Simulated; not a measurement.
# NaI (Fm-3m): Sr_Na, q = +1

Aim: the structure, spin and electronic states of Sr_Na in NaI (Fm-3m) with charge +1. The model is a cell of 54 host atoms with 1 Na taken out and 1 Sr put in.

Program: an electronic-structure code. Level of theory: plane-wave PAW DFT, PBEsol; relaxation and single points of a defect supercell at fixed charge in a uniform background. Results are calculated unless marked as measured.

### 1. The starting structure

The cell holds 54 atoms: 26 Na, 27 I and 1 Sr. Its edges and angles: a = 13.582 Å, b = 13.582 Å, c = 13.582 Å, α = 60.0°, β = 60.0°, γ = 60.0°. It derives from NaI (space group Fm-3m). Nearest the centre at fractional (0.667, 0.667, 0.333): Sr51 at 0.00 Å, I28 at 3.20 Å, I44 at 3.20 Å, I32 at 3.20 Å, I34 at 3.20 Å, I46 at 3.20 Å, I50 at 3.20 Å, Na53 at 4.53 Å. The cell carries charge +1.

The host's dielectric constants go in as inputs: 3.48 for the electrons alone, 7.34 with the ions, computed on the host (DFPT, PBEsol).

The cell's shortest repeat is 13.6 Å.

### 2. Relaxing the atoms, PBEsol

Random displacements of about 0.05 Å break the site symmetry at the start, so that the relaxation can reach a distorted minimum if there is one. Forces are taken at one point at (¼, ¼, ¼). The cell holds 1 electron fewer than the neutral one, with a uniform background that keeps it neutral on the whole.

Contents of qp1.relax/input.yaml:

```yaml
crystal:
  lattice:
    - [0.0, 9.60390783, 9.60390783]
    - [9.60390783, 0.0, 9.60390783]
    - [9.60390783, 9.60390783, 0.0]
  atoms:
    - { symbol: Na, position: [0.0, 0.0, 0.0] }
    - { symbol: I, position: [0.16666667, 0.16666667, 0.16666667] }
    - { symbol: Na, position: [0.0, 0.0, 0.33333333] }
    - { symbol: I, position: [0.16666667, 0.16666667, 0.5] }
    - { symbol: Na, position: [0.0, 0.0, 0.66666667] }
    - { symbol: I, position: [0.16666667, 0.16666667, 0.83333333] }
    - { symbol: Na, position: [0.0, 0.33333333, 0.0] }
    - { symbol: I, position: [0.16666667, 0.5, 0.16666667] }
    - { symbol: Na, position: [0.0, 0.33333333, 0.33333333] }
    - { symbol: I, position: [0.16666667, 0.5, 0.5] }
    - { symbol: Na, position: [0.0, 0.33333333, 0.66666667] }
    - { symbol: I, position: [0.16666667, 0.5, 0.83333333] }
    - { symbol: Na, position: [0.0, 0.66666667, 0.0] }
    - { symbol: I, position: [0.16666667, 0.83333333, 0.16666667] }
    - { symbol: Na, position: [0.0, 0.66666667, 0.33333333] }
    - { symbol: I, position: [0.16666667, 0.83333333, 0.5] }
    - { symbol: Na, position: [0.0, 0.66666667, 0.66666667] }
    - { symbol: I, position: [0.16666667, 0.83333333, 0.83333333] }
    - { symbol: Na, position: [0.33333333, 0.0, 0.0] }
    - { symbol: I, position: [0.5, 0.16666667, 0.16666667] }
    - { symbol: Na, position: [0.33333333, 0.0, 0.33333333] }
    - { symbol: I, position: [0.5, 0.16666667, 0.5] }
    - { symbol: Na, position: [0.33333333, 0.0, 0.66666667] }
    - { symbol: I, position: [0.5, 0.16666667, 0.83333333] }
    - { symbol: Na, position: [0.33333333, 0.33333333, 0.0] }
    - { symbol: I, position: [0.5, 0.5, 0.16666667] }
    - { symbol: Na, position: [0.33333333, 0.33333333, 0.33333333] }
    - { symbol: I, position: [0.5, 0.5, 0.5] }
    - { symbol: Na, position: [0.33333333, 0.33333333, 0.66666667] }
    - { symbol: I, position: [0.5, 0.5, 0.83333333] }
    - { symbol: Na, position: [0.33333333, 0.66666667, 0.0] }
    - { symbol: I, position: [0.5, 0.83333333, 0.16666667] }
    - { symbol: Na, position: [0.33333333, 0.66666667, 0.33333333] }
    - { symbol: I, position: [0.5, 0.83333333, 0.5] }
    - { symbol: Na, position: [0.33333333, 0.66666667, 0.66666667] }
    - { symbol: I, position: [0.5, 0.83333333, 0.83333333] }
    - { symbol: Na, position: [0.66666667, 0.0, 0.0] }
    - { symbol: I, position: [0.83333333, 0.16666667, 0.16666667] }
    - { symbol: Na, position: [0.66666667, 0.0, 0.33333333] }
    - { symbol: I, position: [0.83333333, 0.16666667, 0.5] }
    - { symbol: Na, position: [0.66666667, 0.0, 0.66666667] }
    - { symbol: I, position: [0.83333333, 0.16666667, 0.83333333] }
    - { symbol: Na, position: [0.66666667, 0.33333333, 0.0] }
    - { symbol: I, position: [0.83333333, 0.5, 0.16666667] }
    - { symbol: Na, position: [0.66666667, 0.33333333, 0.33333333] }
    - { symbol: I, position: [0.83333333, 0.5, 0.5] }
    - { symbol: Na, position: [0.66666667, 0.33333333, 0.66666667] }
    - { symbol: I, position: [0.83333333, 0.5, 0.83333333] }
    - { symbol: Na, position: [0.66666667, 0.66666667, 0.0] }
    - { symbol: I, position: [0.83333333, 0.83333333, 0.16666667] }
    - { symbol: Sr, position: [0.66666667, 0.66666667, 0.33333333] }
    - { symbol: I, position: [0.83333333, 0.83333333, 0.5] }
    - { symbol: Na, position: [0.66666667, 0.66666667, 0.66666667] }
    - { symbol: I, position: [0.83333333, 0.83333333, 0.83333333] }
  host:
    repeats: [3, 3, 3]
    atoms:
      - { symbol: Na, position: [0.0, 0.0, 0.0] }
      - { symbol: I, position: [0.5, 0.5, 0.5] }
total_charge: 1
basis:
  ecutwfc: 420
  xc_grid: 2
hamiltonian:
  xc: pbesol
  pseudopotentials: { kind: paw, paw: { folder: soft_1 }, xc_functional: pbe }
kpoints:
  mp_grid: { grid: [1, 1, 1], shift: [0.25, 0.25, 0.25] }
scf:
  occupations: { method: fixed }
  max_iter: 60
output:
  forces: true
  charged_corrections:
    epsilon: 3.48
    static_epsilon: 7.34
    defect_position: [0.666667, 0.666667, 0.333333]
relax:
  f_tol: 0.02
  max_steps: 80
  random_displacement: { amplitude: 0.05, seed: 5217 }
checkpoint:
  write: "../qp1.relax.run"
  compress: false
  write_wavefunctions: true
  write_every: 100000
```

Run with:

```
dft run input.yaml --threads 4 --pin off --max-ram 15073MiB --backend cpu --events-out ev --progress --plain --runs-dir out
```

Numbers of over 12 decimals in the logs are rounded to 6 here.

The program printed:

```text
[... repeated set-up lines and file paths are left out, and long positions are rounded to six places ...]
Engine: dft, aarch64-unknown-linux-gnu
Pseudopotentials: kind: paw
Pseudopotential: Na, paw, valence charge 9, recommended cutoff 420 eV (normal), soft_1/Na.paw
Pseudopotential: I, paw, valence charge 17, recommended cutoff 420 eV (normal), soft_1/I.paw
Pseudopotential: Sr, paw, valence charge 10, recommended cutoff 420 eV (normal), soft_1/Sr.paw
Functional definition: PBEsol
  exchange = pbesol_x
  correlation = pbesol_c
Crystal: 54 atoms, lattice volume = 1771.634 Å³
Basis set: ecut = 420 eV, 34621 PW (Γ), exchange–correlation on 192×192×192 points (8 copies of the dense FFT grid, shifted against one another)
Bands: 422, of which v1, the nominal top of the filled ones, is band 351 counted from 1 (350 counted from 0)
Symmetry: 1 space group operations
k-points: 1
Non-local potential: Na, projectors of the file, l = 0: 3, l = 1: 2, l = 2: 1
Non-local potential: I, projectors of the file, l = 0: 2, l = 1: 2, l = 2: 2, l = 3: 1
Non-local potential: Sr, projectors of the file, l = 0: 3, l = 1: 2, l = 2: 2
PAW form: soft (Blöchl's): semilocal exchange-correlation on the pseudo side does not see the compensation charge
PAW frozen core: Na, regenerated for the run's functional, and the local potential with it (the file was generated under x = pbe(κ = 0.804, μ = 0.219515), c = pbe(β = 0.066725))
PAW frozen core: I, regenerated for the run's functional, and the local potential with it (the file was generated under x = pbe(κ = 0.804, μ = 0.219515), c = pbe(β = 0.066725))
PAW frozen core: Sr, regenerated for the run's functional, and the local potential with it (the file was generated under x = pbe(κ = 0.804, μ = 0.219515), c = pbe(β = 0.066725))
PAW one-centre angular grid: Na, 110 points (default); XC on 64 Gauss nodes
PAW one-centre angular grid: I, 590 points (default); XC on 64 Gauss nodes
PAW one-centre angular grid: Sr, 110 points (default); XC on 64 Gauss nodes
Initial density: superposition of atomic densities (chi_scale 0.1, normalization cell, long waves kept (reshape's long-wave potential 0.07 eV rms))
Initial wavefunctions: pseudopotential atomic-orbital guess
Functional: x = pbesol(κ = 0.804, μ = 0.123457), c = pbesol(β = 0.046)
SCF iter   1: F=—  HF=-242645.053726 eV  |F-HF|=—  |Δ(HF+E_count)|=         —  Δρ=6.16e-2  dr2=6.50e1  ethr=3.10e-3  ⟨swp⟩=7.0  Hψ=1262  notcnv=0  defer=68
preconditioner: auto → Resta (q_TF=auto, 2.338 Å⁻¹)  ε∞=3.0  [insulator: Δε(μ)=2.659 eV  Ē_g=9.144 eV  n_scr=386 (ndim 8)  ℏωp=13.0 eV  f_vac=0.003  ε∞_Penn≈3.0]
SCF iter   2: F=—  HF=-242617.774119 eV  |F-HF|=—  |Δ(HF+E_count)|=    2.73e1  Δρ=2.07e-2  dr2=1.04e1  ethr=3.10e-3  ⟨swp⟩=5.0  Hψ=833  notcnv=0  defer=67
SCF iter   3: F=—  HF=-242613.571576 eV  |F-HF|=—  |Δ(HF+E_count)|=    4.20e0  Δρ=5.95e-3  dr2=9.32e-1  ethr=1.48e-3  ⟨swp⟩=4.0  Hψ=555  notcnv=0  defer=67
SCF iter   4: F=—  HF=-242613.309353 eV  |F-HF|=—  |Δ(HF+E_count)|=   2.62e-1  Δρ=1.25e-3  dr2=5.85e-2  ethr=1.33e-4  ⟨swp⟩=4.0  Hψ=475  notcnv=0  defer=69
SCF iter   5: F=—  HF=-242613.309371 eV  |F-HF|=—  |Δ(HF+E_count)|=   1.72e-5  Δρ=5.40e-4  dr2=5.91e-3  ethr=8.33e-6  ⟨swp⟩=6.0  Hψ=689  notcnv=0  defer=69
SCF iter   6: F=—  HF=-242613.308713 eV  |F-HF|=—  |Δ(HF+E_count)|=   6.57e-4  Δρ=1.19e-4  dr2=3.28e-4  ethr=8.42e-7  ⟨swp⟩=2.0  Hψ=811  notcnv=0  defer=69
SCF iter   7: F=—  HF=-242613.309218 eV  |F-HF|=—  |Δ(HF+E_count)|=   5.04e-4  Δρ=2.44e-5  dr2=1.22e-5  ethr=4.68e-8  ⟨swp⟩=2.0  Hψ=463  notcnv=0  defer=69
SCF iter   8: F=-242613.309235 eV  HF=-242613.309234 eV  |F-HF|=9.09e-7  |Δ(HF+E_count)|=   1.66e-5  Δρ=7.18e-6  dr2=1.21e-6  ethr=1.42e-9  ⟨swp⟩=4.0  Hψ=1318  notcnv=0
SCF 1 converged in 8 iterations: F = -242613.309235 eV  dr2 = 1.21e-6
  greatest PAW one-centre occupation: 0.999 electrons in one spin orbital (limit 2), on the Na atom at site 16 (counted from 0), in its partial waves of l = 0
relax step   1: F+E_penalty+E_count = -242613.30923518 eV  Δ(F+E_penalty+E_count) = +0.000e0 eV  max|allowed force component| = 2.288e-1 eV/Å  Δτ_max = 0.0000 Å  (8 SCF iters, dr2 threshold 1.00e-5 eV, accepted)
[... the SCF cycles and remarks between the steps are left out from here to the last step ...]
relax step   2: F+E_penalty+E_count = -242613.50581029 eV  Δ(F+E_penalty+E_count) = -1.966e-1 eV  max|allowed force component| = 1.061e-1 eV/Å  Δτ_max = 0.0929 Å  (6 SCF iters, dr2 threshold 3.27e-6 eV, accepted)
relax step   3: F+E_penalty+E_count = -242613.53754798 eV  Δ(F+E_penalty+E_count) = -3.174e-2 eV  max|allowed force component| = 1.715e-2 eV/Å  Δτ_max = 0.0463 Å  (6 SCF iters, dr2 threshold 7.03e-7 eV, accepted)
iter 1 solved again at ethr=3.45e-11 eV; its pass at ethr=3.10e-3 eV (dr2=2.42e-7 eV) is discarded
SCF iter   1: F=—  HF=-242613.537503 eV  |F-HF|=—  |Δ(HF+E_count)|=         —  Δρ=3.62e-6  dr2=2.41e-7  ethr=3.45e-11  ⟨swp⟩=1.0  Hψ=1099  notcnv=0  defer=69
SCF iter   2: F=-242613.537548 eV  HF=-242613.537548 eV  |F-HF|=7.94e-8  |Δ(HF+E_count)|=   4.46e-5  Δρ=1.97e-6  dr2=8.20e-8  ethr=1.42e-11  ⟨swp⟩=3.0  Hψ=1378  notcnv=0
SCF 4 converged in 2 iterations: F = -242613.537548 eV  dr2 = 8.20e-8
relax step   4: F+E_penalty+E_count = -242613.53754803 eV  Δ(F+E_penalty+E_count) = -5.262e-8 eV  max|allowed force component| = 1.702e-2 eV/Å  Δτ_max = 0.0000 Å  (2 SCF iters, accepted)
NSCF: frozen V_eff on 1 k-points
the band table was solved once a step of the walk had ended and its energy, with any forces and stress, was formed, with the checks that follow a solve (1965 applications of the Hamiltonian). They found nothing against the state; [...]
SCF converged after 2 iterations
Free energy (F): -242613.537548 eV
Harris-Foulkes:  -242613.537548 eV  (|F-HF|=7.94e-8)
Internal energy: -242613.537548 eV  (E = F + TS)
E sigma→0 (E₀):  -242613.537548 eV
Fermi energy:    3.404949 eV
--- Per-component energies (eV) ---
  E_band       = -16208.938854
  E_kinetic    = 7490.535554
  E_local      = -97488.627059  (includes V_loc(G=0)·N_el)
  E_nonlocal   = 10688.219195
  E_hartree    = 39503.323973
  E_xc         = -4012.093479
  E_vxc        = -4371.733423  (∫ρ·V_xc dr)
  E_paw        = -137052.257108  (= ΣΔE_a)
  E_vpaw       = -11533.916529  (= ΣTr[D̂ρ^β])
  E_aug_tail   = -0.065934  (compensation charges beyond the density's cutoff)
  E_ewald      = -61755.256746
  E_core_change = 12.684055  (= ΣΔE_core)
  E_smearing   = -0.000000  (= −TS)
  E_closure    = 0.000000  (closes the sum)
  E_deformation_potential = 10.682480  (in the stress; not in F)
  Σ components = -242613.537548   (vs F -242613.537548, Δ=0.00e0)
--- Forces (eV/Å), atoms counted from 1 ---
  atom   1  Na     0.00199900    -0.00341799    -0.00132271
  atom   2  I     -0.00415791    -0.00294172     0.00421067
  [... 25 atoms left out ...]
  atom  28  I      0.00122005     0.00342150    -0.01568700
  [... 3 atoms left out ...]
  atom  32  I      0.00131431    -0.01702213     0.00079285
  atom  33  Na     0.00092562     0.00052256     0.00140060
  atom  34  I      0.01410477    -0.00263005    -0.00379217
  [... 9 atoms left out ...]
  atom  44  I     -0.01295128     0.00180381     0.00203178
  [... 1 atom left out ...]
  atom  46  I     -0.00160339     0.01263006    -0.00465990
  atom  47  Na     0.00114584    -0.00151752     0.00413727
  [... 2 atoms left out ...]
  atom  50  I     -0.00061267    -0.00051421     0.01429981
  atom  51  Sr    -0.00110325    -0.00073611    -0.00314797
  [... 1 atom left out ...]
  atom  53  Na    -0.00169219    -0.00039386     0.00221514
  [... 1 atom left out ...]
  max |Σ_I F_I| component: 8.94e-5 eV/Å
--- Charged-cell corrections in eV (Makov–Payne, q = +1.000 e, ε = 7.340) ---
  F (periodic)     = -242613.537548  (uncorrected; the corrections below are reported, never added to it)
  E_corr1          = +0.234139  (monopole, q²α_M/2εL)
  F Makov-Payne    = -242613.303409  (F + E_corr1; no measured alignment; for a localised charge, not one spread in a band: unchecked)
  no potential alignment in this run, which stands beside a crystal: run the host's input off dft write-host-input, and read the two finished runs by dft place-levels (neither reads a slab, a wire or a sheet, whose cell leaves a vacuum)
--- Band table (eV) ---
  k-point 0: bands = ["-46.7180", "-46.7177", "-46.7176", "-46.7175", [... 414 left out ...] "11.2355", "11.2364", "11.3322", "11.3325"]
--- Relaxed structure (4 steps of the walk, 4 accepted, 0 SCFs on fresh bases) ---
  F+E_penalty+E_count = -242613.53754803 eV   max|allowed force component| = 1.702e-2 eV/Å
  atoms:
    - { symbol: Na, position: [0.003089, 0.001761, -0.001904] }
    - { symbol: I, position: [0.166388, 0.165837, 0.165895] }
    [... 25 atoms left out ...]
    - { symbol: I, position: [0.499028, 0.498485, 0.501661] }
    [... 3 atoms left out ...]
    - { symbol: I, position: [0.499087, 0.833568, 0.166786] }
    - { symbol: Na, position: [0.327061, 0.665644, 0.334237] }
    - { symbol: I, position: [0.499100, 0.833536, 0.501582] }
    [... 9 atoms left out ...]
    - { symbol: I, position: [0.834190, 0.498387, 0.166600] }
    [... 1 atom left out ...]
    - { symbol: I, position: [0.834147, 0.498432, 0.501640] }
    - { symbol: Na, position: [0.666483, 0.325994, 0.673941] }
    [... 2 atoms left out ...]
    - { symbol: I, position: [0.834084, 0.833477, 0.166469] }
    - { symbol: Sr, position: [0.666676, 0.665933, 0.334160] }
    [... 1 atom left out ...]
    - { symbol: Na, position: [0.666442, 0.666066, 0.673886] }
    [... 1 atom left out ...]
```

Wall time 2.7 min (4 threads of Arm Neoverse V1, shared host); peak memory 4.1 GiB.

Step by step:

```
step  energy less that of the first step (eV)  largest force component (eV/Å)
   1                                   0.0000                          0.2288
   2                                  -0.1966                          0.1061
   3                                  -0.2283                          0.0171
   4                                  -0.2283                          0.0170
```

The atoms that moved most (Å, from the sites as typed, ahead of the random displacement, the mean shift of all atoms taken out):

```
atom      dx      dy      dz  length
Na47  -0.001   0.061  -0.064   0.089
Na21   0.062  -0.062  -0.004   0.087
Na37   0.001  -0.060   0.063   0.087
Na53   0.063   0.061   0.000   0.087
Na13  -0.062   0.001   0.060   0.087
 Na9  -0.061   0.060   0.000   0.086
Na39   0.061  -0.003   0.060   0.085
Na33  -0.002  -0.058  -0.062   0.085
```

The largest force component ends at 0.0170 eV/Å, within the tolerance of 0.02 eV/Å. The energy fell by 0.23 eV, counted from the randomly displaced start.

Neighbours of Sr51 at the end:

```
atom  distance (Å)
 I50         3.217
 I46         3.217
 I32         3.217
 I34         3.218
 I28         3.218
 I44         3.218
Na15         4.609
Na49         4.609
Na45         4.611
Na39         4.612
 Na9         4.612
Na35         4.613
Na13         4.613
Na53         4.613
Na33         4.614
Na37         4.614
```

(Part 1 of 2 ends here.)

[Logs are printed without paths, hosts, clocks, repeated set-up lines and the standing remarks that a program may print on its own settings, such as how far it seeks lower states.]

[Hosts, paths, dates, database ids (printed as entryN), source tags and the programs' standing remarks are cut or masked in the printed files.]

[A defect's name tells the site on which it was built; relaxed atoms can leave that site.]

[For some hosts the program warned that the k-mesh of the response run may be too coarse for force constants and the static dielectric constant; such warnings are not shown here.]
